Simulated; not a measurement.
# Magnetic state of TcCl3 from several starts

Wanted: the moments of TcCl3 and the energy of each order that was tried.

Main program and level: unnamed code; PBEsol with U = 2 eV on Tc d; plane-wave spin-polarised DFT, collinear, default PAW files, self-consistent single point.

Most raw output is cut from this account.

## (1) The structure

The structure is monoclinic, space group C2/m (No. 12). Conventional cell: a = 5.986 Å, b = 9.725 Å, c = 6.194 Å, α = 90.00°, β = 108.69°, γ = 90.00°. Nearest to Tc lie 6 Cl at 2.32 to 2.43 Å. Nearest to Cl lie 2 Tc at 2.32 Å. Nearest to Cl lie 2 Tc at 2.40 to 2.43 Å. Farther neighbours and most contacts between anions are not listed.

## (2) Run 1 (ferro ++)

All moments start parallel, the simplest order.

Contents of input.yaml:

```yaml
crystal:
  lattice:
    - [2.993, -4.8625, 0.0]
    - [2.993, 4.8625, 0.0]
    - [-1.9845456279, 0.0, 5.8674708905]
  atoms:
    - { symbol: Tc, position: [0.85292, 0.14708, 0.0], spin: 3.0 }
    - { symbol: Tc, position: [0.14708, 0.85292, 0.0], spin: 3.0 }
    - { symbol: Cl, position: [0.2495, 0.2495, 0.2624] }
    - { symbol: Cl, position: [0.7505, 0.7505, 0.7376] }
    - { symbol: Cl, position: [0.5718, 0.91, 0.2247] }
    - { symbol: Cl, position: [0.09, 0.4282, 0.7753] }
    - { symbol: Cl, position: [0.4282, 0.09, 0.7753] }
    - { symbol: Cl, position: [0.91, 0.5718, 0.2247] }
magnetization:
  spin_polarized: true
kpoints:
  mp_grid: { grid: [6, 6, 4] }
hamiltonian:
  xc: pbesol
  hubbard:
    sites: [{ species: Tc, l: d, u_eff: 2.0 }]
    projectors: ortho-atomic
scf:
  occupations: { method: fermi_dirac, width: 0.1 }
checkpoint:
  write: ground.run
  compress: false
  write_wavefunctions: false
  write_every: 100000
```

Launch:

```console
dft run input.yaml --threads 4 --pin off --max-ram 8192MiB --backend cpu --events-out ev --progress --plain --runs-dir out
```

The job ended after 11 min (4 threads of Arm Neoverse V1, shared host; peak memory 2.5 GiB).

The run was cut off at the time limit after its SCF loop had closed; no result of it is taken.

## (3) Run 2 (antiferro +−)

Opposed moments come next; the k mesh has the same density, so that energies compare.

Edit input.yaml of step 2 so:

```diff
@@ -7,3 +7,3 @@
     - { symbol: Tc, position: [0.85292, 0.14708, 0.0], spin: 3.0 }
-    - { symbol: Tc, position: [0.14708, 0.85292, 0.0], spin: 3.0 }
+    - { symbol: Tc, position: [0.14708, 0.85292, 0.0], spin: -3.0 }
     - { symbol: Cl, position: [0.2495, 0.2495, 0.2624] }
```

Elapsed: 4.5 min, on 4 threads; peak memory 3.4 GiB; 18 min of CPU time.

Site moment by atom:

| atom | site moment (μB) |
| --- | --- |
| Tc1 | 1.05 |
| Tc2 | -1.05 |
| Cl3 | 0.00 |
| Cl4 | 0.00 |
| Cl5 | 0.01 |
| Cl6 | 0.01 |
| Cl7 | -0.01 |
| Cl8 | -0.01 |

The run ends antiferromagnetic, with moments up to 1.05 μB.

## (4) Start 3: antiferro q=(1/2,1/2,0) +−+−

Wavevectors q are in fractions of the reciprocal vectors of the first cell as typed.

To compare like with like, the orbital state of the lowest run so far is carried over.

The cell is doubled to 16 atoms to hold this order.

Contents of input.yaml:

```yaml
crystal:
  lattice:
    - [5.986, -9.725, 0.0]
    - [5.986, 0.0, 0.0]
    - [-1.9845456279, 0.0, 5.8674708905]
  atoms:
    - { symbol: Tc, position: [0.35292, 0.14708, 0.0], spin: 3.0 }
    - { symbol: Tc, position: [0.85292, 0.14708, 0.0], spin: -3.0 }
    - { symbol: Tc, position: [0.64708, 0.85292, 0.0], spin: 3.0 }
    - { symbol: Tc, position: [0.14708, 0.85292, 0.0], spin: -3.0 }
    - { symbol: Cl, position: [0.0, 0.2495, 0.2624] }
    - { symbol: Cl, position: [0.5, 0.2495, 0.2624] }
    - { symbol: Cl, position: [0.0, 0.7505, 0.7376] }
    - { symbol: Cl, position: [0.5, 0.7505, 0.7376] }
    - { symbol: Cl, position: [0.8309, 0.91, 0.2247] }
    - { symbol: Cl, position: [0.3309, 0.91, 0.2247] }
    - { symbol: Cl, position: [0.8309, 0.4282, 0.7753] }
    - { symbol: Cl, position: [0.3309, 0.4282, 0.7753] }
    - { symbol: Cl, position: [0.1691, 0.09, 0.7753] }
    - { symbol: Cl, position: [0.6691, 0.09, 0.7753] }
    - { symbol: Cl, position: [0.1691, 0.5718, 0.2247] }
    - { symbol: Cl, position: [0.6691, 0.5718, 0.2247] }
magnetization:
  spin_polarized: true
kpoints:
  mp_grid: { grid: [3, 6, 4] }
hamiltonian:
  xc: pbesol
  hubbard:
    occupation_matrices:
      a0_more:
        matrix:
          - [0.9193, 0.0562, 0.0, -0.0477, 0.0]
          - [0.0562, 0.5728, 0.0, -0.2431, 0.0]
          - [0.0, 0.0, 0.5952, 0.0, 0.2635]
          - [-0.0477, -0.2431, 0.0, 0.7021, 0.0]
          - [0.0, 0.0, 0.2635, 0.0, 0.7919]
      a0_less:
        matrix:
          - [0.2405, -0.0665, 0.0, 0.0565, 0.0]
          - [-0.0665, 0.3374, 0.0, 0.0214, 0.0]
          - [0.0, 0.0, 0.5511, 0.0, 0.2788]
          - [0.0565, 0.0214, 0.0, 0.2846, 0.0]
          - [0.0, 0.0, 0.2788, 0.0, 0.7805]
      a1_more:
        matrix:
          - [0.9193, 0.0562, 0.0, -0.0477, 0.0]
          - [0.0562, 0.5728, 0.0, -0.2431, 0.0]
          - [0.0, 0.0, 0.5952, 0.0, 0.2635]
          - [-0.0477, -0.2431, 0.0, 0.7021, 0.0]
          - [0.0, 0.0, 0.2635, 0.0, 0.7919]
      a1_less:
        matrix:
          - [0.2405, -0.0665, 0.0, 0.0565, 0.0]
          - [-0.0665, 0.3374, 0.0, 0.0214, 0.0]
          - [0.0, 0.0, 0.5511, 0.0, 0.2788]
          - [0.0565, 0.0214, 0.0, 0.2846, 0.0]
          - [0.0, 0.0, 0.2788, 0.0, 0.7805]
    sites:
      - { site: 0, l: d, u_eff: 2.0, starting_ns: [{ spin: up, occupation_matrix: a0_more }, { spin: down, occupation_matrix: a0_less }] }
      - { site: 1, l: d, u_eff: 2.0, starting_ns: [{ spin: up, occupation_matrix: a0_less }, { spin: down, occupation_matrix: a0_more }] }
      - { site: 2, l: d, u_eff: 2.0, starting_ns: [{ spin: up, occupation_matrix: a1_more }, { spin: down, occupation_matrix: a1_less }] }
      - { site: 3, l: d, u_eff: 2.0, starting_ns: [{ spin: up, occupation_matrix: a1_less }, { spin: down, occupation_matrix: a1_more }] }
    projectors: ortho-atomic
scf:
  occupations: { method: fermi_dirac, width: 0.1 }
  lower_state_search: "off"
checkpoint:
  write: ground.run
  compress: false
  write_wavefunctions: false
  write_every: 100000
```

Elapsed: 51 s, on 4 threads; peak memory 2.4 GiB.

Site moment by atom:

| atom | site moment (μB) |
| --- | --- |
| Tc1 | 0.691 |
| Tc2 | -0.691 |
| Tc3 | 0.691 |
| Tc4 | -0.691 |
| Cl5 | -0.025 |
| Cl6 | 0.025 |
| Cl7 | -0.025 |
| Cl8 | 0.025 |
| Cl9 | -0.024 |
| Cl10 | 0.024 |
| Cl11 | -0.024 |
| Cl12 | 0.024 |
| Cl13 | -0.024 |
| Cl14 | 0.024 |
| Cl15 | -0.024 |
| Cl16 | 0.024 |

The program warns that the typed orbital occupations were not kept in this run.

The run ends antiferromagnetic, with moments up to 0.691 μB.

## (5) Run 4 (antiferro q=(0,1/2,1/2) +−+−)

The density is converged from the given moments; the state reached depends on that start.

The shells start from the occupation matrices of the lowest run so far, in the hope that the orders share one orbital state.

This order needs a doubled cell of 16 atoms.

This run holds the same structure in another cell (a 11.420 → 5.710 Å, b 5.986 → 11.420 Å, c 6.194 → 7.687 Å, α 108.7 → 52.6°, β 99.7 → 118.0°, γ 58.4 → 116.8°).

input.yaml, the sections that differ from step 4:

```yaml
crystal:
  lattice:
    - [2.993, -4.8625, 0.0]
    - [5.986, 9.725, 0.0]
    - [1.0084543721, 4.8625, 5.8674708905]
  atoms:
    - { symbol: Tc, position: [0.85292, 0.07354, 0.0], spin: 3.0 }
    - { symbol: Tc, position: [0.85292, 0.57354, 0.0], spin: -3.0 }
    - { symbol: Tc, position: [0.14708, 0.42646, 0.0], spin: 3.0 }
    - { symbol: Tc, position: [0.14708, 0.92646, 0.0], spin: -3.0 }
    - { symbol: Cl, position: [0.2495, 0.99355, 0.2624] }
    - { symbol: Cl, position: [0.2495, 0.49355, 0.2624] }
    - { symbol: Cl, position: [0.7505, 0.00645, 0.7376] }
    - { symbol: Cl, position: [0.7505, 0.50645, 0.7376] }
    - { symbol: Cl, position: [0.5718, 0.34265, 0.2247] }
    - { symbol: Cl, position: [0.5718, 0.84265, 0.2247] }
    - { symbol: Cl, position: [0.09, 0.82645, 0.7753] }
    - { symbol: Cl, position: [0.09, 0.32645, 0.7753] }
    - { symbol: Cl, position: [0.4282, 0.65735, 0.7753] }
    - { symbol: Cl, position: [0.4282, 0.15735, 0.7753] }
    - { symbol: Cl, position: [0.91, 0.17355, 0.2247] }
    - { symbol: Cl, position: [0.91, 0.67355, 0.2247] }
kpoints:
  mp_grid: { grid: [5, 3, 4] }
# magnetization, hamiltonian, scf, checkpoint: as in step 4
```

Run time: 68 s. Hardware: 4 threads; peak memory 2.6 GiB.

The run ends antiferromagnetic, with moments up to 1.05 μB.

## (6) The states side by side

Lowest of the starts tried; no proof of the ground state. Ranking, by row:

| typed order | final state | order kept | energy over the lowest (meV an atom) | energy (meV a magnetic atom) | largest moment (μB) | net moment (μB a cell) | atoms |
| --- | --- | --- | --- | --- | --- | --- | --- |
| antiferro +- | antiferromagnetic | yes | 0 | 0 | 1.05 | 0 | 8 |
| antiferro q=(0,1/2,1/2) +-+- | antiferromagnetic | yes | 0.162 | 0.648 | 1.051 | 0 | 16 |
| antiferro q=(1/2,1/2,0) +-+- | antiferromagnetic | yes | 25.56 | 102.2 | 0.691 | 0 | 16 |

## (7) Check by the couplings

Couplings from a run on the lowest state (constrained moments), the nearest shells, then any above a tenth of the largest J:

| pair | distance (Å) | mean J (meV) | range within the shell (meV) |
| --- | --- | --- | --- |
| Tc–Tc | 2.86 | -70.7 | 0 |
| Tc–Tc | 3.60 | 0.0541 | 0 |
| Tc–Tc | 5.71 | 0.452 | 0 |
| Tc–Tc | 5.99 | -0.329 | 0 |
| Tc–Tc | 6.19 | -0.0751 | 0 |
| Tc–Tc | 6.28 | 0.00242 | 0 |
| Tc–Tc | 6.63 | -0.191 | 0 |
| Tc–Tc | 6.82 | -0.0495 | 0 |

With E = −Σ J e·e over ordered pairs, summed pair by pair out to 11.94 Å, the orders cost (meV a magnetic atom):

| typed order | self-consistent | from the couplings |
| --- | --- | --- |
| antiferro +- | 0.0 | 0.0 |
| antiferro q=(0,1/2,1/2) +-+- | 0.6 | 1.2 |
| antiferro q=(1/2,1/2,0) +-+- | 102.2 | 146.7 |

## (8) Results

| Item | Value |
| --- | --- |
| lowest state found | antiferromagnetic (typed antiferro +−) |
| largest site moment in that state | 1.05 μB |
| net moment a cell in that state | 0 μB |
| next state | antiferromagnetic, 0.648 meV a magnetic atom higher |

In words: Of the runs that finished, the antiferromagnetic state from the start «antiferro +−» lies lowest, with moments up to 1.05 μB, 0.65 meV a magnetic atom below the next, another antiferromagnetic state. The two lowest states lie so close that the mesh, the functional or spin–orbit coupling could swap them. A coupling run on the lowest state with moments reads a negative rotation (-0.070 meV a cell at q = (0.00, 0.00, -0.50) of its cell, a point of a coarse mesh), so another order, collinear or not, may lie lower; for orders in the ranking the self-consistent energies outweigh this reading. Some runs did not keep the orbital occupations they were started from; how far that moves their energies was not tested. The couplings rank the orders as the self-consistent runs do; the largest miss is 44.4 meV, on an order at 102 meV. Not in the ranking, since the run did not finish: «ferro ++». These are free energies at a smearing of 0.1 eV; extrapolated to zero width the step to the next state is 0.881 meV a magnetic atom.

**Limits.** The k meshes of the cells are not all equivalent, which blurs small differences. Only 3 distinct collinear end states were compared; further patterns, canted and longer-period orders are not in the ranking. The cell is a database entry; whether it is the phase that this substance takes at low temperature was not checked, so the results belong to this structure alone. The self-consistent state leaves out spin–orbit coupling, though moments sit on 4d or 5d atoms.

[Logs and program files are shortened in this print: banners, set-up blocks, solver, clock and traceback lines can be left out without a mark of their own.]

[Logs are printed without paths, hosts, clocks, repeated set-up lines and the standing remarks that a program may print on its own settings, such as how far it seeks lower states.]

[Hosts, paths, dates, database ids (printed as entryN), source tags and the programs' standing remarks are cut or masked in the printed files.]

[Where a cell is said to come from a database of computed structures, the database is the Materials Project.]
